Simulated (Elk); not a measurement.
## Bands of CrPdO2 in the lowest magnetic state tried

Wanted: the exchange-split electronic structure of CrPdO2.

Method: PBE with U = 3.50 eV on Cr d; all-electron APW+lo, Dirac cores, scalar-relativistic bands, in Elk 11.2.3 (patched build).

## (1) The structure

Symmetry: R-3m, No. 166, trigonal system. The conventional cell has a = 2.944 Å, b = 2.944 Å, c = 18.058 Å, α = 90.00°, β = 90.00°, γ = 120.00°. Cr has 6 O at 1.97 Å nearest. Nearest to Pd lie 2 O at 2.01 Å. O has 3 Cr at 1.97 Å and 1 Pd at 2.01 Å nearest. Farther neighbours and most contacts between anions are not listed.

The cell comes from a database of computed structures and need not be the stable phase.

## (2) Ground-state run

Bands and densities of states are read from a converged potential, so the magnetic state comes first.

This is the lowest of the starts that converged (ferro +).

The last three numbers of an atom's line are a seed field in its sphere. It points against the wanted moment and shrinks by the factor reducebf each loop.

The input, elk.in:

```
tasks
  0

xctype
  20

rgkmax
  7.0

nempty
  8

swidth
  0.001837

reducebf
  0.6

epsengy
  1e-05

maxscl
  100

lmaxi
  3

lmaxo
  10

lmaxapw
  10

spinpol
  .true.

sppath
  './'

avec
  2.78178322832 1.60606329560 11.37501297425
  -2.78178322832 1.60606329560 11.37501297425
  0.00000000000 -3.21212659139 11.37501297425

atoms
  3
  'Cr.in'
  1
  0.5000000000 0.5000000000 0.5000000000   0.000000 0.000000 -0.300000
  'Pd.in'
  1
  0.0000000000 0.0000000000 0.0000000000   0.000000 0.000000 0.000000
  'O.in'
  2
  0.8886740900 0.8886740900 0.8886740900   0.000000 0.000000 0.000000
  0.1113259100 0.1113259100 0.1113259100   0.000000 0.000000 0.000000

ngridk
  10 10 10

dft+u
  1 1
  1 2 0.128623 0.000000
```

Run with:

```
$ OMP_NUM_THREADS=16 elk
```

Numbers of over 12 decimals in the logs are rounded to 6 here.

Output:

```text
Warning(init1): few empty states an atom for a second variation :    8.000000000
 they are its basis, with spin, DFT+U, afieldc (12 by default), in Hartree-Fock and RDMFT; 30 and more for pressures

--- INFO.OUT ---
┌─────────────────────────┐
│ Elk code version 11.2.3 │
└─────────────────────────┘

All units are atomic (Hartree, Bohr, etc.)

┌─────────────────────────────────────────────────┐
│ Ground-state run starting from atomic densities │
└─────────────────────────────────────────────────┘

Lattice vectors :
   2.781783228       1.606063296       11.37501297
  -2.781783228       1.606063296       11.37501297
   0.000000000      -3.212126591       11.37501297

Species : 1 (Cr)
 parameters loaded from : Cr.in
 name : chromium
 nuclear charge    :   -24.00000000
 electronic charge :    24.00000000
 atomic mass :    94783.09202
 muffin-tin radius :    2.242876965
 number of radial points in muffin-tin :    993
 inner part over the whole radius :   0.9901490982E-02
 number on inner part of muffin-tin    :    698
 approximate nuclear radius :   0.6987106690E-04
 number of mesh points to nuclear radius :    330
 atomic positions (lattice), magnetic fields (Cartesian) :
  1 :   0.00000000  0.00000000  0.00000000    0.00000000  0.00000000 -0.30000000

Species : 2 (Pd)
 parameters loaded from : Pd.in
 name : palladium
 nuclear charge    :   -46.00000000
 electronic charge :    46.00000000
 atomic mass :    193991.7927
 muffin-tin radius :    2.215318780
 number of radial points in muffin-tin :    993
 inner part over the whole radius :   0.9928259364E-02
 number on inner part of muffin-tin    :    704
 approximate nuclear radius :   0.8586907259E-04
 number of mesh points to nuclear radius :    357
 atomic positions (lattice), magnetic fields (Cartesian) :
  1 :   0.50000000  0.50000000  0.50000000    0.00000000  0.00000000  0.00000000

Species : 3 (O)
 parameters loaded from : O.in
 name : oxygen
 nuclear charge    :   -8.000000000
 electronic charge :    8.000000000
 atomic mass :    29165.12205
 muffin-tin radius :    1.433275229
 number of radial points in muffin-tin :    593
 inner part over the whole radius :   0.9934608249E-02
 number on inner part of muffin-tin    :    405
 approximate nuclear radius :   0.5115538663E-04
 number of mesh points to nuclear radius :    176
 atomic positions (lattice), magnetic fields (Cartesian) :
  1 :   0.38867409  0.38867409  0.38867409    0.00000000  0.00000000  0.00000000
  2 :  -0.38867409 -0.38867409 -0.38867409    0.00000000  0.00000000  0.00000000

Total number of atoms per unit cell :    4
Total muffin-tin volume :    117.4681634
 ratio of muffin-tin to unit cell volume :   0.3852397445

Spin treatment :
 spin-polarised
 global magnetic field (Cartesian) :    0.000000000       0.000000000       0.000000000
 collinear magnetisation in z-direction

Number of Bravais lattice symmetries :   12
Number of crystal symmetries         :   12
Crystal has inversion symmetry
Real symmetric eigensolver will be used

k-point grid :     10    10    10
k-point offset :    0.000000000       0.000000000       0.000000000
k-point set is reduced with full crystal symmetry group
Total number of k-points :      116

Muffin-tin radius times maximum |G+k| :    7.000000000
 using average radius
Maximum |G+k| for APW functions       :    3.822658045
Maximum (1/2)|G+k|²                   :    7.306357266
Maximum |G| for potential and density :    12.00000000
Constant for pseudocharge density :    7
 order of it for each species :   14  14  14
 order of it for pair densities of each species (exact exchange by exxq0 0: 18) :   14  14   4
Radial integration step length :    1

G-vector grid sizes :     48    48    48
Number of G-vectors :     8875

Maximum angular momentum used for
 APW functions            :   10
 outer part of muffin-tin :   10
 inner part of muffin-tin :    3

Number of empty states         :     32
Total number of valence states :    110
Total number of core states    :     42

Third-order local-orbitals added for an l without core states : T
Total number of local-orbitals :     57

Exchange-correlation functional :     20     0     0
 Perdew-Burke-Ernzerhof, Phys. Rev. Lett. 77, 3865 (1996)
 gradient requirement :    1
 generalised gradient approximation (GGA)

DFT+U calculation
 fully localised limit (FLL)
 see Phys. Rev. B 52, R5467 (1995)
 species : 1 (Cr), l = 2, U =   0.12862300, J =   0.00000000

Smearing type :    3
 Fermi-Dirac
Smearing width :   0.1837000000E-02
Effective electronic temperature (K) :    580.0787206

Mixing type :    3
 Broyden mixing, J. Phys. A: Math. Gen. 17, L317 (1984)

Kohn-Sham potential initialised from atomic data

┌──────────────────────────────┐
│ Self-consistent loop started │
└──────────────────────────────┘

┌─────────────────┐
│ Loop number : 1 │
└─────────────────┘

Energies :
 Fermi                       :     0.249004
 sum of occupied eigenvalues :     -3707.2997143336
 electron kinetic            :      6467.8813798218
 core electron kinetic       :      6178.2543090794
 Coulomb                     :     -12506.897563083
 Coulomb potential           :     -9940.0829117055
 nuclear-nuclear             :     -786.96953516410
 electron-nuclear            :     -13519.666022773
 Hartree                     :      1799.7379948537
 Madelung                    :     -7536.8561072306
 xc potential                :     -235.00977144075
 xc effective B-field        :    -0.89522269711392E-01
 external B-field            :      0.000000
 exchange                    :     -205.18834195235
 correlation                 :     -4.063324
 DFT+U                       :     0.158089
 electron entropic           :    -0.82838427611917E-03
 total energy                :     -6248.1105882875
 (external B-field energy excluded from total)

Density of states at Fermi energy :    77.45725066
 (states/Hartree/unit cell)

Estimated indirect band gap :   0.2602047817E-03
 from k-point 74 to k-point 36
Estimated direct band gap   :   0.2442359139E-02
 at k-point 43

Charges :
 core                        :    42.00000000
 valence                     :    44.00000000
 interstitial                :    6.769719419
 muffin-tins (core leakage)
  species : 1 (Cr)
   atom 1                    :    22.54242018     ( -0.2194975828E-06)
  species : 2 (Pd)
   atom 1                    :    42.11895859     ( -0.4907180298E-06)
  species : 3 (O)
   atom 1                    :    7.284450905     (  0.5629684316E-06)
   atom 2                    :    7.284450905     (  0.5629684316E-06)
 total in muffin-tins        :    79.23028058
 total calculated charge     :    86.00010058
 total charge                :    86.00000000
 error                       :   0.1005838682E-03

Moments :
 interstitial                :   0.1213995609
 muffin-tins
  species : 1 (Cr)
   atom 1                    :    2.010293250
  species : 2 (Pd)
   atom 1                    :  -0.6989948303E-01
  species : 3 (O)
   atom 1                    :  -0.1730014701E-02
   atom 2                    :  -0.1730014701E-02
 total in muffin-tins        :    1.936933738
 total moment                :    2.058333299

[... earlier loops left out ...]

┌──────────────────┐
│ Loop number : 28 │
└──────────────────┘

Energies :
 Fermi                       :     0.289628
 sum of occupied eigenvalues :     -3702.7173216569
 electron kinetic            :      6483.7640938011
 core electron kinetic       :      6177.3313349222
 Coulomb                     :     -12522.188371355
 Coulomb potential           :     -9912.9938228050
 nuclear-nuclear             :     -786.96953516410
 electron-nuclear            :     -13577.721277242
 Hartree                     :      1842.5024410514
 Madelung                    :     -7565.6914599526
 xc potential                :     -273.30078015101
 xc effective B-field        :    -0.186812
 external B-field            :      0.000000
 exchange                    :     -206.07838892261
 correlation                 :     -4.078849
 DFT+U                       :     0.176357
 electron entropic           :    -0.33620903650388E-03
 total energy                :     -6248.4054953855
 (external B-field energy excluded from total)

Density of states at Fermi energy :    32.58458401
 (states/Hartree/unit cell)

Estimated indirect band gap :   0.6765290630E-03
 from k-point 10 to k-point 71
Estimated direct band gap   :   0.3436534912E-02
 at k-point 106

Charges :
 core                        :    42.00000000
 valence                     :    44.00000000
 interstitial                :    6.256219288
 muffin-tins (core leakage)
  species : 1 (Cr)
   atom 1                    :    22.49787028     ( -0.2195049262E-06)
  species : 2 (Pd)
   atom 1                    :    43.95355699     ( -0.4992045533E-06)
  species : 3 (O)
   atom 1                    :    6.646176720     (  0.5837175481E-06)
   atom 2                    :    6.646176720     (  0.5837175481E-06)
 total in muffin-tins        :    79.74378071
 total calculated charge     :    86.00007654
 total charge                :    86.00000000
 error                       :   0.7653714616E-04

Moments :
 interstitial                :   0.1554988563
 muffin-tins
  species : 1 (Cr)
   atom 1                    :    2.821507181
  species : 2 (Pd)
   atom 1                    :  -0.6045070058E-01
  species : 3 (O)
   atom 1                    :  -0.2122331246E-01
   atom 2                    :  -0.2122331246E-01
 total in muffin-tins        :    2.718609856
 total moment                :    2.874108712

┌──────────────────────────────┐
│ Self-consistent loop stopped │
└──────────────────────────────┘

Wrote STATE.OUT
```

Elapsed: 8.4 min, on 16 threads of Arm Neoverse V1, shared host; peak memory 1.8 GiB; 1.8 h of CPU time.

Spin moment in the muffin-tin sphere by atom:

```tsv
atom	spin moment in the muffin-tin sphere (μB)
Cr1	2.82
Pd2	-0.06
O3	-0.02
O4	-0.02
```

Read from the output:

| Quantity | Value |
| --- | --- |
| density of states at the Fermi level | 1.197 states/eV/cell |
| moment between the spheres | 0.1555 μB |
| magnetization | 2.874 μB |
| final state | ferromagnetic |

## (3) Bands and density of states

The potential is kept. Point names follow a standard table for this cell's lattice and can differ from other conventions. The density of states is interpolated from the levels on the mesh (so its value at the Fermi level can differ from the smeared one of the ground-state run), and the bands are solved anew along a path of special points.

Edit elk.in of step 2 so:

```diff
@@ -1,3 +1,7 @@
 tasks
-  0
+  10
+  20
+  15
+  33
+  73
 
@@ -48,3 +52,3 @@
   1
-  0.5000000000 0.5000000000 0.5000000000   0.000000 0.000000 -0.300000
+  0.5000000000 0.5000000000 0.5000000000   0.000000 0.000000 -0.000300
   'Pd.in'
@@ -63 +67,22 @@
   1 2 0.128623 0.000000
+
+wplot
+  300 60 1
+  -0.35000 0.25000
+
+plot1d
+  7 84
+  0.00000000 0.00000000 0.00000000
+  0.50000000 0.50000000 0.50000000
+  0.82004317 0.17995683 0.50000000
+  0.50000000 -0.17995683 0.17995683
+  0.50000000 0.00000000 0.00000000
+  0.00000000 0.00000000 0.00000000
+  0.33997841 -0.33997841 0.00000000
+
+plot3d
+  0 0 0
+  1 0 0
+  0 1 0
+  0 0 1
+  32 32 32
```

Run with:

```
$ OMP_NUM_THREADS=16 elk
```

Output:

```text
┌─────────────────────────────────┐
│ Elk code version 11.2.3 started │
└─────────────────────────────────┘

Info(readinput): the functional depends on the density's gradient
 muffin-tin radial points multiplied by    2.00000
 (not where nrmtscf is given)

┌───────────────────┐
│ Current task : 10 │
└───────────────────┘
Info(checkmt): changed muffin-tin radius of species 1 (Cr) from   2.4000 to   2.2429
Info(checkmt): changed muffin-tin radius of species 2 (Pd) from   2.6000 to   2.2153
Info(checkmt): changed muffin-tin radius of species 3 (O) from   1.8000 to   1.4333

Info(findsymcrys): atomic basis shift (lattice) :
  0.5000000000      0.5000000000      0.5000000000
See GEOMETRY.OUT for new atomic positions

Info(writedos):
 Total density of states written to TDOS.OUT

 Partial density of states written to PDOS_Sss_Aaaaa.OUT
 for all species and atoms

 Spin-quantisation axis :    0.000000000       0.000000000       1.000000000

 Eigenvalues of a random matrix symmetrised with the site
 symmetries in the Yₗₘ basis written to ELMIREP.OUT for all
 species and atoms. Degenerate eigenvalues correspond to
 irreducible representations of each site symmetry group

 Interstitial density of states written to IDOS.OUT

 Fermi energy is at zero in plots

 DOS units are states/Hartree/unit cell

┌───────────────────┐
│ Current task : 20 │
└───────────────────┘

Info(bandstr):
 Band structure plot written to BAND.OUT

 Fermi energy is at zero in plot

 Vertex location lines written to BANDLINES.OUT

┌───────────────────┐
│ Current task : 15 │
└───────────────────┘

Warning(init1): few empty states an atom for a second variation :    8.000000000
 they are its basis, with spin, DFT+U, afieldc (12 by default), in Hartree-Fock and RDMFT; 30 and more for pressures

Info(writelsj):
 muffin-tin L, S and J expectation values written to LSJ.OUT

┌───────────────────┐
│ Current task : 33 │
└───────────────────┘

Info(rhoplot): 3D density plot written to RHO3D.OUT

┌───────────────────┐
│ Current task : 73 │
└───────────────────┘

Info(vecplot):
 3D magnetisation density written to MAG3D.OUT

┌──────────────────┐
│ Elk code stopped │
└──────────────────┘
```

Run time: 1.8 min. Hardware: 16 threads; peak memory 2.7 GiB.

The electronic bands at the labelled points (eV, zero at the Fermi level; # counts the bands kept):

```tsv
point	up #11	up #12	up #13	up #14	down #8	down #9	down #10	down #11
Γ	-2.15	-1.78	-1.23	-1.23	-2.25	-2.25	-1.25	-1.25
halfway	-2.16	-1.39	-0.88	-0.88	-2.24	-2.24	-0.90	-0.90
T	-2.18	-1.19	-0.59	-0.59	-2.24	-2.24	-0.62	-0.62
0.53 of the way	-1.68	-1.10	-0.78	-0.57	-2.44	-1.50	-1.05	-0.63
H2	-1.82	-1.27	-1.26	0.74	-2.01	-1.84	-1.48	0.44
halfway	-1.72	-1.41	-1.16	0.72	-2.06	-1.84	-1.48	0.44
H0	-1.82	-1.27	-1.26	0.74	-2.01	-1.84	-1.48	0.44
0.45 of the way	-1.48	-1.28	-1.01	0.75	-1.63	-1.43	-1.34	0.62
L	-1.53	-1.08	-0.34	0.86	-1.76	-1.09	-0.40	0.82
halfway	-1.44	-1.34	-1.30	-0.86	-2.04	-1.63	-1.40	-1.18
Γ	-2.15	-1.78	-1.23	-1.23	-2.25	-2.25	-1.25	-1.25
0.52 of the way	-1.76	-1.26	-0.91	-0.38	-2.63	-1.62	-1.36	-0.64
S0	-1.72	-1.41	-1.16	0.72	-2.06	-1.84	-1.48	0.44
```

The density of states has structure finer than the step of the table below, so its rows give means over 0.5 eV, whole bins alone (the curve runs from -9.52 to 6.75 eV). Peaks (eV: height): up -2.01: 5.24, -1.41: 4.11, -0.93: 3.02, 3.21: 3.32; down -1.36: 3.15, 4.14: 3.11, 4.35: 3.33, 4.90: 3.96; Cr1 d up -5.12: 0.634, -1.90: 2.41, -1.52: 1.33, 3.21: 2.24; Cr1 d down 3.43: 1.57, 4.14: 2.54, 4.35: 2.62, 4.90: 2.97; Pd2 d up -2.45: 1.04, -2.01: 1.73, -1.41: 1.90, -0.93: 1.55.

Table of density of states by energy, zero at the Fermi level; means over each step; 7 of 8 lines; values in states/eV/cell:

```tsv
energy (eV)	up	down	Cr1 d up	Cr1 d down	Pd2 d up	Pd2 d down	O3 p up
-9.0	0	0	0	0	0	0	0
-8.5	0.00306	0	4.6e-4	0	2.7e-4	0	5.3e-4
-8.0	0.185	2.3e-5	0.0290	0	0.0166	3.2e-6	0.0326
-7.5	1.17	0.109	0.198	0.00502	0.0892	0.0149	0.208
-7.0	0.988	1.01	0.153	0.0479	0.0770	0.136	0.183
-6.5	1.49	1.26	0.236	0.0618	0.101	0.148	0.287
-6.0	0.855	1.43	0.135	0.0958	0.0661	0.108	0.172
-5.5	1.69	1.34	0.334	0.102	0.112	0.127	0.347
-5.0	1.77	1.74	0.331	0.199	0.141	0.142	0.382
-4.5	2.08	2.14	0.248	0.166	0.289	0.271	0.427
-4.0	1.40	1.96	0.188	0.0872	0.183	0.252	0.299
-3.5	1.11	1.49	0.101	0.0336	0.444	0.478	0.116
-3.0	1.27	1.36	0.170	0.0161	0.605	0.647	0.0779
-2.5	2.01	0.582	0.805	0.00304	0.749	0.424	0.0702
-2.0	3.98	1.66	1.83	0.0271	1.28	1.15	0.176
-1.5	3.41	2.54	1.11	0.0609	1.49	1.82	0.165
-1.0	2.52	1.83	0.537	0.0400	1.30	1.41	0.172
-0.5	0.853	0.469	0.0961	0.00594	0.526	0.370	0.0626
0.0	0.317	0.396	0.0265	0.0135	0.193	0.279	0.0177
0.5	0.742	0.688	0.0662	0.0390	0.474	0.474	0.0408
1.0	0.159	0.00101	0.0185	1.1e-5	0.1000	7.1e-4	0.00937
1.5	0	0	0	0	0	0	0
2.0	0.0902	8.4e-5	0.0520	3.7e-5	0.00933	0	0.00226
2.5	0.831	0.497	0.476	0.230	0.0736	0.0557	0.0384
3.0	2.00	1.36	1.27	0.765	0.0919	0.117	0.150
3.5	1.23	1.91	0.737	1.22	0.0524	0.110	0.132
4.0	0.631	2.43	0.105	1.85	0.105	0.0611	0.0632
4.5	0.835	1.81	0.136	1.39	0.142	0.0437	0.0912
5.0	0.212	2.85	0.0181	2.04	0.0306	0.0615	0.0144
5.5	0.138	1.01	0.00572	0.503	0.0192	0.0740	0.00653
6.0	0.0886	0.133	0.00212	0.0244	0.00929	0.0146	0.00395
```

## (4) Outcome

| Item | Value |
| --- | --- |
| state | ferromagnetic |
| largest moment | 2.82 μB |

In words: Right at the Fermi level (the table gives means over its steps) the density of states is 0.32 states/eV a cell for spin up and 0.36 for spin down. Within the window shown, the centres of the Cr1 d states of the two spins lie 4.4 eV apart, a rough measure of the splitting of the spins, to which the U adds. The state is the lowest of the starts that converged. These are Kohn–Sham levels without spin–orbit coupling. The net moment is no whole number, as in a metal, where a U can create or inflate moments that the crystal lacks.

[Logs and program files are shortened in this print: banners, set-up blocks, solver, clock and traceback lines can be left out without a mark of their own.]

[Logs are printed without paths, hosts, clocks, repeated set-up lines and the standing remarks that a program may print on its own settings, such as how far it seeks lower states.]

[Hosts, paths, dates, database ids (printed as entryN), source tags and the programs' standing remarks are cut or masked in the printed files.]

[Where a cell is said to come from a database of computed structures, the database is the Materials Project.]
